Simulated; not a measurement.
# Preparing YWClO4 (C2/m) as a host crystal

Aim: the runs on the perfect crystal YWClO4 (C2/m) that a defect calculation needs first.

Program: an electronic-structure code. Level of theory: plane-wave PAW DFT, PBEsol; relaxation of the host's cell and atoms; PAW set soft_1, in the first sound run; inputs show where later runs differ. Results are calculated unless marked as measured.

This is a report of a sequence of runs, with most program output left out.

### 1. Set-up

It takes space group C2/m (No. 12, monoclinic). Conventional cell: a = 10.377 Å, b = 7.376 Å, c = 6.952 Å, α = 90.00°, β = 107.23°, γ = 90.00°. Y has 6 O at 2.31 to 2.64 Å and 2 Cl at 2.74 to 2.76 Å nearest. Nearest to W lie 4 O at 1.79 to 1.83 Å. Nearest to Cl lie 2 Y at 2.74 to 2.76 Å. O has 1 W at 1.80 Å and 1 Y at 2.32 Å nearest. Nearest to O lie 1 W at 1.83 Å and 2 Y at 2.32 to 2.64 Å. Nearest to O lie 1 W at 1.79 Å and 1 Y at 2.31 Å. Farther neighbours and most contacts between anions are not listed.

### 2. Host cell relaxation

Lattice and positions are set free, within the symmetry that the program keeps.

File cell/input.yaml:

```yaml
crystal:
  lattice:
    - [5.1884078, -3.688086, 0.0]
    - [5.1884078, 3.688086, 0.0]
    - [-2.0596339, 0.0, 6.6402154]
  atoms:
    - { symbol: "Y", position: [0.277902, 0.277902, 0.384037] }
    - { symbol: "Y", position: [0.722098, 0.722098, 0.615963] }
    - { symbol: W, position: [0.137238, 0.137238, 0.767611] }
    - { symbol: W, position: [0.862762, 0.862762, 0.232389] }
    - { symbol: Cl, position: [0.510706, 0.510706, 0.268383] }
    - { symbol: Cl, position: [0.489294, 0.489294, 0.731617] }
    - { symbol: O, position: [0.043987, 0.043987, 0.298115] }
    - { symbol: O, position: [0.956013, 0.956013, 0.701885] }
    - { symbol: O, position: [0.990567, 0.610151, 0.348698] }
    - { symbol: O, position: [0.009433, 0.389849, 0.651302] }
    - { symbol: O, position: [0.389849, 0.009433, 0.651302] }
    - { symbol: O, position: [0.610151, 0.990567, 0.348698] }
    - { symbol: O, position: [0.206408, 0.206408, 0.036198] }
    - { symbol: O, position: [0.793592, 0.793592, 0.963802] }
basis:
  ecutwfc: 420
  xc_grid: 2
hamiltonian:
  xc: pbesol
  pseudopotentials: { kind: paw, paw: { folder: soft_1 }, xc_functional: pbe }
kpoints:
  mp_grid: { grid: [5, 5, 4] }
scf:
  occupations: { method: fixed }
  max_iter: 100
relax:
  f_tol: 0.005
  max_steps: 60
  cell: {}
output:
  forces: true
  stress: true
checkpoint:
  write: "../cell.run"
  compress: false
  write_wavefunctions: false
  write_every: 100000
```

On the command line:

```
> dft run input.yaml --threads 4 --pin off --max-ram 7536MiB --backend cpu --events-out ev --progress --plain --runs-dir out
```

Elapsed: 1.7 min, on 4 threads of Arm Neoverse V1, shared host; peak memory 0.98 GiB.

The steps of the relaxation:

```
step  energy less that of the first step (eV)  largest force component (eV/Å)  pressure (GPa)  volume (Å³)
   1                                   0.0000                          1.2729           -6.97       254.12
   2                                  -0.2775                          0.2083            2.14       235.46
   3                                  -0.3290                          0.1620           -0.04       241.12
   4                                  -0.3321                          0.0398           -0.11       241.10
   5                                  -0.3330                          0.0656           -0.01       241.02
   6                                  -0.3335                          0.0288           -0.01       240.86
   7                                  -0.3336                          0.0056            0.01       240.90
   8                                  -0.3336                          0.0008            0.00       240.91
   9                                  -0.3186                          0.0006           -0.12       240.91
  10                                  -0.3195                          0.0115            0.01       240.37
  11                                  -0.3194                          0.0050            0.01       240.49
  12                                  -0.3194                          0.0011            0.00       240.51
 13*                                  -0.3187                          0.0011            0.00       240.51
```

Relaxation steps marked * repeat the geometry before them on a plane-wave basis chosen anew for their cell, so energy and pressure can jump there. The log counts 2 steps on a newly chosen plane-wave basis, not all of them marked here; energy and pressure can jump at such steps.

The run keeps the 4 symmetry operations that it works with, so distortions that break them were not tested.

```
     cell as run  before   after  change
           a (Å)   6.366   6.265  -1.6 %
           b (Å)   6.366   6.265  -1.6 %
           c (Å)   6.952   6.820  -1.9 %
           α (°)  103.97  104.47  +0.5 %
           β (°)  103.97  104.47  +0.5 %
           γ (°)   70.81   70.70  -0.2 %
volume (Å³/atom)   18.15   17.18  -5.4 %
```

The atoms that moved most (Å, as changes of fractional coordinates times the final cell):

```
atom      dx      dy      dz  length
  O7  -0.012   0.000   0.069   0.070
  O8   0.012   0.000  -0.069   0.070
 O12  -0.014   0.010  -0.031   0.036
  O9  -0.014  -0.010  -0.031   0.036
 O11   0.014  -0.010   0.031   0.036
 O10   0.014   0.010   0.031   0.036
 O14   0.034   0.000   0.007   0.034
 O13  -0.034   0.000  -0.007   0.034
```

The relaxed structure:

```
Y W Cl O
1.0
     5.11004   -3.62474   -0.02380
     5.11004    3.62474   -0.02380
    -2.05899    0.00000    6.50188
Y W Cl O
2 2 2 8
Direct
  0.27801 0.27801 0.38721
  0.72199 0.72199 0.61279
  0.13703 0.13703 0.76499
  0.86297 0.86297 0.23501
  0.50877 0.50877 0.26506
  0.49123 0.49123 0.73494
  0.04495 0.04495 0.30879
  0.95505 0.95505 0.69121
  0.98962 0.60641 0.34387
  0.01038 0.39359 0.65613
  0.39359 0.01038 0.65613
  0.60641 0.98962 0.34387
  0.20290 0.20290 0.03511
  0.79710 0.79710 0.96489
```

This step gave:

| Property | Result |
| --- | --- |
| pressure | -0.003056 GPa |

The relaxation ends with a largest force component of 0.0011 eV/Å and a pressure of 0.00 GPa.

### 3. Dielectric tensors of the host

The response to a uniform electric field gives the electronic dielectric tensor.

This step: plane-wave PAW DFPT, PBEsol; dielectric tensors, Born charges and zone-centre modes of the host; PAW set soft_1.

File eps/input.yaml:

```yaml
crystal:
  lattice:
    - [5.1100415209, -3.6247436942, -0.0238005937]
    - [5.1100415209, 3.6247436942, -0.0238005937]
    - [-2.058985382, 0.0, 6.5018828275]
  atoms:
    - { symbol: "Y", position: [0.2780148825, 0.2780148825, 0.3872129025] }
    - { symbol: "Y", position: [0.7219851175, 0.7219851175, 0.6127870975] }
    - { symbol: W, position: [0.137031642, 0.137031642, 0.7649878135] }
    - { symbol: W, position: [0.862968358, 0.862968358, 0.2350121865] }
    - { symbol: Cl, position: [0.5087714483, 0.5087714483, 0.265063891] }
    - { symbol: Cl, position: [0.4912285517, 0.4912285517, 0.734936109] }
    - { symbol: O, position: [0.0449466566, 0.0449466566, 0.3087905072] }
    - { symbol: O, position: [0.9550533434, 0.9550533434, 0.6912094928] }
    - { symbol: O, position: [0.9896202832, 0.6064134437, 0.3438744671] }
    - { symbol: O, position: [0.0103797168, 0.3935865563, 0.6561255329] }
    - { symbol: O, position: [0.3935865563, 0.0103797168, 0.6561255329] }
    - { symbol: O, position: [0.6064134437, 0.9896202832, 0.3438744671] }
    - { symbol: O, position: [0.2028998541, 0.2028998541, 0.0351061161] }
    - { symbol: O, position: [0.7971001459, 0.7971001459, 0.9648938839] }
basis:
  ecutwfc: 420
hamiltonian:
  xc: pbesol
  pseudopotentials: { kind: paw, paw: { folder: soft_1 }, xc_functional: pbe }
kpoints:
  mp_grid: { grid: [4, 4, 4] }
scf:
  occupations: { method: fixed }
  max_iter: 100
phonons:
  method: dfpt
  dielectric: true
  rigid_motions: translations
```

It took 11 min on 4 threads; peak memory 2.8 GiB.

Electronic dielectric tensor:

```
3.76 0.00 0.07
0.00 3.38 0.00
0.07 0.00 3.70
```

Static dielectric tensor:

```
 9.63  0.00 -0.08
 0.00  8.78  0.00
-0.08  0.00  8.85
```

The principal values of the electronic dielectric tensor are 3.38, 3.65 and 3.81. The principal values of the static dielectric tensor are 8.78, 8.84 and 9.64.

### 4. Primitive cell on a dense mesh

A dense mesh gives the host's converged energy, against which the supercell's sampling is tested.

This step: plane-wave PAW DFT, PBEsol; single point of the host's primitive cell on a dense mesh; PAW set soft_1.

dense/input.yaml, as its differences from eps/input.yaml of step 3:

```diff
@@ -22,2 +22,3 @@
   ecutwfc: 420
+  xc_grid: 2
 hamiltonian:
@@ -26,9 +27,5 @@
 kpoints:
-  mp_grid: { grid: [4, 4, 4] }
+  mp_grid: { grid: [5, 5, 4] }
 scf:
-  occupations: { method: fixed }
-  max_iter: 100
-phonons:
-  method: dfpt
-  dielectric: true
-  rigid_motions: translations
+  occupations: { method: fermi_dirac, width: 0.01 }
+  max_iter: 80
```

Wall time 9.5 s (4 threads); peak memory 0.93 GiB.

### 5. Self-consistent run

This step: plane-wave PAW DFT, PBEsol; single point of the defect-free supercell, a test of its k-points; PAW set soft_1.

System of this step: YWClO4 (C2/m). The cell holds 56 atoms: 8 Y, 8 W, 8 Cl and 32 O. Cell: a = 9.953 Å, b = 10.405 Å, c = 12.530 Å, α = 50.4°, β = 75.5°, γ = 75.9°.

File pristine.sampling/input.yaml:

```yaml
crystal:
  lattice:
    - [-2.058985382, 7.2494873884, 6.5018828275]
    - [8.1610976598, 0.0, 6.4542816401]
    - [10.2200830418, 7.2494873884, -0.0476011875]
  atoms:
    - { symbol: "Y", position: [0.05459901, 0.3326138925, 0.44540099] }
    - { symbol: "Y", position: [0.05459901, 0.3326138925, 0.94540099] }
    - { symbol: "Y", position: [0.55459901, 0.8326138925, 0.44540099] }
    - { symbol: "Y", position: [0.55459901, 0.8326138925, 0.94540099] }
    - { symbol: "Y", position: [0.44540099, 0.1673861075, 0.05459901] }
    - { symbol: "Y", position: [0.44540099, 0.1673861075, 0.55459901] }
    - { symbol: "Y", position: [0.94540099, 0.6673861075, 0.05459901] }
    - { symbol: "Y", position: [0.94540099, 0.6673861075, 0.55459901] }
    - { symbol: W, position: [0.3139780857, 0.4510097278, 0.1860219143] }
    - { symbol: W, position: [0.3139780857, 0.4510097278, 0.6860219143] }
    - { symbol: W, position: [0.8139780857, 0.9510097278, 0.1860219143] }
    - { symbol: W, position: [0.8139780857, 0.9510097278, 0.6860219143] }
    - { symbol: W, position: [0.1860219143, 0.0489902722, 0.3139780857] }
    - { symbol: W, position: [0.1860219143, 0.0489902722, 0.8139780857] }
    - { symbol: W, position: [0.6860219143, 0.5489902722, 0.3139780857] }
    - { symbol: W, position: [0.6860219143, 0.5489902722, 0.8139780857] }
[... 36 atom lines left out ...]
    - { symbol: O, position: [0.083896869, 0.8809970149, 0.416103131] }
    - { symbol: O, position: [0.083896869, 0.8809970149, 0.916103131] }
    - { symbol: O, position: [0.583896869, 0.3809970149, 0.416103131] }
    - { symbol: O, position: [0.583896869, 0.3809970149, 0.916103131] }
basis:
  ecutwfc: 420
  xc_grid: 2
hamiltonian:
  xc: pbesol
  pseudopotentials: { kind: paw, paw: { folder: soft_1 }, xc_functional: pbe }
kpoints:
  mp_grid: { grid: [1, 1, 1], shift: [0.25, 0.25, 0.25] }
scf:
  occupations: { method: fermi_dirac, width: 0.01 }
  max_iter: 80
```

Elapsed: 7.9 s, on 4 threads; peak memory 1.7 GiB.

This step gave:

* energy over dense mesh: 1.23e-4 eV/atom

### 6. Defect free supercell relaxed from its symmetric sites

This cell, the one that will hold the defects, is built from the relaxed host. Its coarser k-points can move the atoms a little, so it is relaxed from the symmetric sites, as the reference for the test of stability.

This step: plane-wave PAW DFT, PBEsol; relaxation of the defect-free supercell from its symmetric sites; PAW set soft_1.

pristine.symmetric/input.yaml, as its differences from pristine.sampling/input.yaml of step 5:

```diff
@@ -73 +73,12 @@
   max_iter: 80
+output:
+  forces: true
+relax:
+  f_tol: 0.01
+  max_steps: 60
+  escape_saddle: false
+checkpoint:
+  write: "../pristine.symmetric.run"
+  compress: false
+  write_wavefunctions: false
+  write_every: 100000
```

It took 21 s on 4 threads; peak memory 1.7 GiB.

No atom moved by 0.005 Å in the relaxation.

### 7. Defect free supercell relaxed from displaced atoms

This step: plane-wave PAW DFT, PBEsol; relaxation of the defect-free supercell from random displacements, a test of the host's stability; PAW set soft_1.

pristine.rattled/input.yaml, as its differences from pristine.symmetric/input.yaml of step 6:

```diff
@@ -77,6 +77,6 @@
   f_tol: 0.01
-  max_steps: 60
-  escape_saddle: false
+  max_steps: 120
+  random_displacement: { amplitude: 0.08, seed: 715 }
 checkpoint:
-  write: "../pristine.symmetric.run"
+  write: "../pristine.rattled.run"
   compress: false
```

Run time: 93 s. Hardware: 4 threads; peak memory 1.8 GiB.

The steps of the relaxation:

```
step  energy less that of the first step (eV)  largest force component (eV/Å)
   1                                   0.0000                          6.8215
   2                                  -3.3457                          1.2757
   3                                  -3.7716                          0.1007
   4                                  -3.7887                          0.0156
   5                                  -3.7827                          0.1097
   6                                  -3.7895                          0.0154
   7                                  -3.7898                          0.0029
```

Relaxation step 5 was tried and not accepted.

The atoms that moved most (Å, from the sites as typed, ahead of the random displacement, the mean shift of all atoms taken out):

```
atom      dx      dy     dz  length
Cl20  -0.002  -0.010  0.000   0.010
Cl21   0.002   0.010  0.000   0.010
Cl19  -0.002  -0.010  0.000   0.010
Cl24   0.002   0.010  0.000   0.010
Cl18  -0.002  -0.010  0.000   0.010
Cl17  -0.002  -0.010  0.000   0.010
Cl22   0.002   0.009  0.000   0.009
Cl23   0.002   0.009  0.000   0.009
```

The relaxation ends 68 meV an atom lower than the displaced start, with a largest force component of 0.0029 eV/Å.

### 8. Outcome

| Quantity | Value |
| --- | --- |
| primitive cell vectors, lengths | 6.265, 6.265, 6.820 Å |
| electronic dielectric constant | principal values (3.38, 3.65, 3.81) |
| static dielectric constant | principal values (8.78, 8.84, 9.64) |
| gap on the k-mesh of the response run (PBEsol) | 3.19 eV |
| supercell relaxed in its symmetry less the displaced and relaxed one | 0.000 eV |
| energy an atom at one point at (¼, ¼, ¼) less that on the dense mesh | 0.000 eV |

In words: Step 7: The energy fell by 3.790 eV from the randomly displaced start; against the sites as typed, Cl20 ends farthest off, by 0.01 Å, once the mean shift is taken out. The displaced cell ends within 0.01 eV of the symmetric one relaxed in its symmetry, so no lower structure shows in this supercell. The k-mesh can miss the band edges, so this gap is an upper bound at this level. All at zero temperature.

[Logs are printed without paths, hosts, clocks, repeated set-up lines and the standing remarks that a program may print on its own settings, such as how far it seeks lower states.]

[Hosts, paths, dates, database ids (printed as entryN), source tags and the programs' standing remarks are cut or masked in the printed files.]

[Runs of the host that timed out are not shown.]

[For some hosts the program warned that the k-mesh of the response run may be too coarse for force constants and the static dielectric constant; such warnings are not always shown.]
